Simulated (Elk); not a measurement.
**CdF2: convergence and level of theory in optics**

How far do the settings move the optical read-outs of CdF2?

Program: Elk 11.2.3 (patched build). Level of theory: DFT, PBE, all-electron APW+lo, Dirac cores, scalar-relativistic bands, independent-particle optical response without local fields. Results are calculated unless marked as measured.

**1. Set-up**

Symmetry: Fm-3m, No. 225, cubic system. The conventional cell has a = 5.388 Å, b = 5.388 Å, c = 5.388 Å, α = 90.00°, β = 90.00°, γ = 90.00°. Nearest to Cd lie 8 F at 2.33 Å. F has 4 Cd at 2.33 Å nearest. Farther neighbours and most contacts between anions are not listed.

**2. Ground state**

First the ground state: is it a metal or has it a gap?

This step: DFT, PBE, all-electron APW+lo, Dirac cores, scalar-relativistic bands, ground state (Elk 11.2.3 (patched build)).

The input, elk.in:

```
tasks
  0
  120

xctype
  20

nempty
  14

lorbcnd
  .true.

rgkmax
  7.0

swidth
  0.0018375

maxscl
  100

epsengy
  1e-05

sppath
  './'

avec
  0.000000000000 5.090922179742 5.090922179742
  5.090922179742 0.000000000000 5.090922179742
  5.090922179742 5.090922179742 0.000000000000

atoms
  2
  'Cd.in'
  1
  0.000000000000 0.000000000000 0.000000000000   0.000 0.000 0.000
  'F.in'
  2
  0.750000000000 0.750000000000 0.750000000000   0.000 0.000 0.000
  0.250000000000 0.250000000000 0.250000000000   0.000 0.000 0.000

ngridk
  10 10 10
```

Started as:

```
$ OMP_NUM_THREADS=4 elk
```

Numbers of over 12 decimals in the logs are rounded to 6 here.

What it wrote:

```text
┌─────────────────────────┐
│ Elk code version 11.2.3 │
└─────────────────────────┘

All units are atomic (Hartree, Bohr, etc.)

┌─────────────────────────────────────────────────┐
│ Ground-state run starting from atomic densities │
└─────────────────────────────────────────────────┘

Lattice vectors :
   0.000000000       5.090922180       5.090922180
   5.090922180       0.000000000       5.090922180
   5.090922180       5.090922180       0.000000000

Reciprocal lattice vectors :
 -0.6170969704      0.6170969704      0.6170969704
[...]
muffin-tins (core leakage)
  species : 1 (Cd)
[...]
species : 2 (F)
   atom 1                    :    8.855618954     ( -0.2910740049E-06)
   atom 2                    :    8.855618954     ( -0.2910740049E-06)
 total in muffin-tins        :    63.89999805
 total calculated charge     :    65.99930405
 total charge                :    66.00000000
 error                       :   0.6959547870E-03

┌──────────────────────────────┐
│ Self-consistent loop stopped │
└──────────────────────────────┘

Warning : core states of species 1 leak from the muffin-tin :   0.5039100084E-03

Wrote STATE.OUT
[key lines of the parts left out:]
total energy                :     -5795.8765744000
```

The job ended after 15 s (4 threads of Arm Neoverse V1, shared host; peak memory 0.11 GiB).

Read-outs, printed or worked out from the files:

* total energy: -5796 Ha
* Fermi energy: 1.244 eV
* DOS at the Fermi level: 2.00e-9 states/eV/cell
* gap on the k-mesh: 3.108 eV
* direct gap on the mesh: 3.596 eV

There is a gap, 3.11 eV on this mesh (points off the mesh can give less), so no carriers' term is needed.

**3. Independent particles**

With the density converged, the vertical transitions are summed over the zone.

This step: DFT, PBE, all-electron APW+lo, Dirac cores, scalar-relativistic bands, independent-particle optical response without local fields (Elk 11.2.3 (patched build)).

elk.in: that of step 2 with these lines changed.

```diff
@@ -1,4 +1,6 @@
 tasks
-  0
-  120
+  121
+
+optcomp
+  1 1
 
@@ -17,9 +19,7 @@
 swidth
-  0.0018375
+  0.0073499
 
-maxscl
-  100
-
-epsengy
-  1e-05
+wplot
+  400 100 0
+  0.0 0.80849
```

Started as:

```
$ OMP_NUM_THREADS=4 elk
```

What it wrote:

```text
┌─────────────────────────────────┐
│ Elk code version 11.2.3 started │
└─────────────────────────────────┘

Info(readinput): the functional depends on the density's gradient
 muffin-tin radial points multiplied by    2.00000
 (not where nrmtscf is given)

┌────────────────────┐
│ Current task : 121 │
└────────────────────┘
Info(checkmt): changed muffin-tin radius of species 1 (Cd) from   2.6000 to   2.4637
Info(checkmt): changed muffin-tin radius of species 2 (F) from   2.0000 to   1.8952

Info(dielectric):
 dielectric tensor written to EPSILON_ij.OUT
 optical conductivity written to SIGMA_ij.OUT
 for components
  i = 1, j = 1

┌──────────────────┐
│ Elk code stopped │
└──────────────────┘
```

Wall time 3.1 s (4 threads); peak memory 0.04 GiB.

Read-outs, printed or worked out from the files:

| Item | Value |
| --- | --- |
| electronic dielectric constant ε∞, mean over x, y and z (by symmetry where fewer were run) | 2.813 |
| main peak of Im epsilon, first axis | 13.77 eV |

The Im ε, E ∥ x has structure finer than the step of the table below, so its rows give means over 0.5 eV, whole bins alone (the curve runs from 0 to 21.9 eV). Peaks (eV: height): 10.45: 2.42, 12.49: 2.15, 13.75: 2.65, 17.66: 1.29, 20.85: 1.09.

Values under the direct gap are tails of Lorentzian lines. Im ε, E ∥ x against photon energy; means over each step:

photon energy (eV), Im ε, E ∥ x and a bar:
```
      0.5       0.00 
      1.0       0.01 
      1.5       0.02 
      2.0       0.02 
      2.5       0.03 
      3.0       0.05 #
      3.5       0.11 #
      4.0       0.35 ####
      4.5       0.78 #########
      5.0       0.98 ############
      5.5       1.19 ###############
      6.0       1.16 ##############
      6.5       1.29 ################
      7.0       1.30 ################
      7.5       1.24 ###############
      8.0       1.19 ###############
      8.5       1.11 ##############
      9.0       1.32 ################
      9.5       1.38 #################
     10.0       2.07 #########################
     10.5       2.27 ############################
     11.0       1.47 ##################
     11.5       1.20 ###############
     12.0       1.61 ####################
     12.5       2.04 #########################
     13.0       1.74 #####################
     13.5       2.20 ###########################
     14.0       2.46 ##############################
     14.5       2.27 ############################
     15.0       1.76 ######################
     15.5       1.27 ################
     16.0       1.16 ##############
     16.5       0.98 ############
     17.0       0.89 ###########
     17.5       1.13 ##############
     18.0       1.06 #############
     18.5       0.92 ###########
     19.0       0.78 ##########
     19.5       0.68 ########
     20.0       0.78 #########
     20.5       0.95 ############
     21.0       1.06 #############
     21.5       0.90 ###########
```

**4. RPA with local fields**

Local fields let the induced charge screen the field inside the cell, which as a rule lowers ε, most along directions where the density is uneven.

This step: DFT, PBE, all-electron APW+lo, Dirac cores, scalar-relativistic bands, RPA, optical limit (Elk 11.2.3 (patched build)).

elk.in: that of step 3 with these lines changed.

```diff
@@ -1,3 +1,9 @@
 tasks
-  121
+  320
+
+fxctype
+  1
+
+gmaxrf
+  2.2
```

Started as:

```
$ OMP_NUM_THREADS=4 elk
```

What it wrote:

```text
┌─────────────────────────────────┐
│ Elk code version 11.2.3 started │
└─────────────────────────────────┘

Info(readinput): the functional depends on the density's gradient
 muffin-tin radial points multiplied by    2.00000
 (not where nrmtscf is given)

┌────────────────────┐
│ Current task : 320 │
└────────────────────┘
Info(checkmt): changed muffin-tin radius of species 1 (Cd) from   2.6000 to   2.4637
Info(checkmt): changed muffin-tin radius of species 2 (F) from   2.0000 to   1.8952

Info(tddftlr):
 Dielectric tensor written to EPSILON_TDDFT_ij.OUT
 Inverse written to EPSINV_TDDFT_ij.OUT
 Macroscopic part written to EPSM_TDDFT_ij.OUT
 for components
  i = 1, j = 1

 Faraday angle parameters Δδ and Δβ written to FARADAY.OUT
 MOKE Kerr angle written to KERR_TDDFT.OUT
 Magnetic linear dichroism (MLD) spectrum written to MLD.OUT

 Note that the q-vector is zero and therefore the head of the
 tensor is a 3 × 3 matrix and the wings are 3 × ngrf matrices

┌──────────────────┐
│ Elk code stopped │
└──────────────────┘
```

Elapsed: 9.4 min, on 4 threads; peak memory 0.13 GiB; 36 min of CPU time.

Numbers from this step:

* electronic dielectric constant ε∞, mean over x, y and z (by symmetry where fewer were run): 2.706
* main peak of Im epsilon, first axis: 10.44 eV

The runs together. Im ε against photon energy; read off at these points:

```
photon energy (eV)  base run  RPA with local fields
              0.00         0                      -
              0.50   0.00451                0.00447
              1.00   0.00941                0.00934
              1.50    0.0152                 0.0151
              2.00    0.0228                 0.0226
              2.50    0.0339                 0.0337
              3.00    0.0534                 0.0532
              3.50     0.103                  0.103
              4.00     0.382                  0.380
              4.50     0.815                  0.809
              5.00     0.952                  0.955
              5.50      1.21                   1.21
              5.67      1.36                   1.37
              6.00      1.06                   1.07
              6.33      1.38                   1.40
              6.50      1.32                   1.34
              7.00      1.33                   1.35
              7.50      1.18                   1.21
              8.00      1.19                   1.22
              8.50      1.09                   1.10
              9.00      1.37                   1.40
              9.50      1.37                   1.44
             10.00      2.15                   2.19
             10.50      2.39                   2.43
             11.00      1.44                   1.45
             11.50      1.19                   1.16
             12.00      1.62                   1.52
             12.50      2.14                   2.03
             13.00      1.68                   1.44
             13.50      2.13                   1.83
             13.75      2.65                   2.33
             13.81      2.63                   2.33
             14.00      2.45                   2.19
             14.50      2.35                   2.06
             15.00      1.77                   1.55
             15.50      1.25                   1.10
             16.00      1.17                   1.02
             16.50     0.964                  0.831
             17.00     0.903                  0.698
             17.50      1.16                  0.786
             18.00      1.04                  0.822
             18.50     0.921                  0.796
             19.00     0.796                  0.823
             19.50     0.670                  0.621
             20.00     0.781                  0.673
             20.50     0.952                  0.794
             21.00      1.07                  0.919
             21.50     0.868                  0.762
```

ε∞ goes from 2.81 to 2.71 and the main peak, at 13.8 eV before, now lies at 10.4 eV (another peak of like height takes the lead), at 31 times the base run's time with the bands' step included (this step alone took 9.4 min, against 3.1 s).

**5. ALDA kernel**

The adiabatic LDA kernel adds short-range exchange and correlation to the response; in crystals it binds no excitons.

This step: DFT, PBE, all-electron APW+lo, Dirac cores, scalar-relativistic bands, linear-response TDDFT with the ALDA kernel, optical limit (Elk 11.2.3 (patched build)).

elk.in: that of step 4 with these lines changed.

```diff
@@ -4,3 +4,3 @@
 fxctype
-  1
+  3
```

Started as:

```
$ OMP_NUM_THREADS=4 elk
```

What it wrote:

```text
┌─────────────────────────────────┐
│ Elk code version 11.2.3 started │
└─────────────────────────────────┘

Info(readinput): the functional depends on the density's gradient
 muffin-tin radial points multiplied by    2.00000
 (not where nrmtscf is given)

┌────────────────────┐
│ Current task : 320 │
└────────────────────┘
Info(checkmt): changed muffin-tin radius of species 1 (Cd) from   2.6000 to   2.4637
Info(checkmt): changed muffin-tin radius of species 2 (F) from   2.0000 to   1.8952

Info(tddftlr):
 Dielectric tensor written to EPSILON_TDDFT_ij.OUT
 Inverse written to EPSINV_TDDFT_ij.OUT
 Macroscopic part written to EPSM_TDDFT_ij.OUT
 for components
  i = 1, j = 1

 Faraday angle parameters Δδ and Δβ written to FARADAY.OUT
 MOKE Kerr angle written to KERR_TDDFT.OUT
 Magnetic linear dichroism (MLD) spectrum written to MLD.OUT

 Note that the q-vector is zero and therefore the head of the
 tensor is a 3 × 3 matrix and the wings are 3 × ngrf matrices

┌──────────────────┐
│ Elk code stopped │
└──────────────────┘
```

Elapsed: 9.4 min, on 4 threads; peak memory 0.15 GiB; 35 min of CPU time.

This step gave:

- electronic dielectric constant ε∞, mean over x, y and z (by symmetry where fewer were run): 2.751
- main peak of Im epsilon, first axis: 10.43 eV

The Im ε has structure finer than the step of the table below, so its rows give means over 1 eV, whole bins alone (the curve runs from 0.0550 to 21.9 eV). Peaks (eV: height): RPA with local fields 5.7: 1.37, 6.3: 1.40, 10.5: 2.45, 12.5: 2.04, 13.8: 2.33, 21.0: 0.925; ALDA kernel 5.7: 1.41, 6.3: 1.44, 10.5: 2.43, 12.5: 2.07, 13.8: 2.42, 17.7: 1.05, 20.9: 0.982.

The runs together. The Im ε by photon energy; means over each step:

```
photon energy (eV)  RPA with local fields  ALDA kernel
                 1                0.00949      0.00974
                 2                 0.0232       0.0238
                 3                 0.0577       0.0594
                 4                  0.357        0.369
                 5                  0.999         1.03
                 6                   1.26         1.29
                 7                   1.30         1.32
                 8                   1.20         1.23
                 9                   1.30         1.33
                10                   2.04         2.05
                11                   1.59         1.56
                12                   1.54         1.56
                13                   1.65         1.71
                14                   2.12         2.20
                15                   1.55         1.63
                16                  0.992         1.03
                17                  0.720        0.790
                18                  0.827        0.896
                19                  0.768        0.698
                20                  0.673        0.692
                21                  0.867        0.918
```

Against “RPA with local fields”: ε∞ goes from 2.71 to 2.75 and the main peak stays at 10.4 eV, at about the same cost with the bands' step included (this step alone took 9.4 min, against 9.4 min).

**6. The ladder**

Times include the step that made the bands; memory is that of the last step alone.

Times are for 4 threads of Arm Neoverse V1, shared host. The runs compared:

```
no.                    run  main peak of Im epsilon, first axis (eV)  electronic dielectric constant ε∞, mean over x, y and z (by symmetry where fewer were run)     time  memory (GiB)
  1  independent particles                                     13.77                                                                                       2.813     19 s          0.04
  2  RPA with local fields                                     10.44                                                                                       2.706  9.7 min          0.13
  3            ALDA kernel                                     10.43                                                                                       2.751  9.6 min          0.15
```

**7. What came out**

```json
{
  "electronic dielectric constant ε∞, mean over x, y and z (by symmetry where fewer were run) (independent particles)": "2.81",
  "main peak of Im epsilon, first axis": "13.8 eV"
}
```

In words: ε∞ moves most in “RPA with local fields” (-4 %) and “ALDA kernel, local fields included” (-2 %). On the mesh the gap is 3.11 eV and the least direct gap 3.60 eV, so on this mesh the band edges lie at different points. In the base spectrum excitons and phonon-assisted transitions are missing, and so are local fields; PBE gaps are as a rule too small, which pulls the onset down and ε∞ up. The sum runs over mesh points, so small or evenly spaced maxima can still be ripples of the mesh.

[Machine, clock and banner lines and Python warnings are left out of the logs.]

[Logs are printed without paths, hosts, clocks, repeated set-up lines and the standing remarks that a program may print on its own settings, such as how far it seeks lower states.]

[Hosts, paths, dates, database ids (printed as entryN), source tags and the programs' standing remarks are cut or masked in the printed files.]
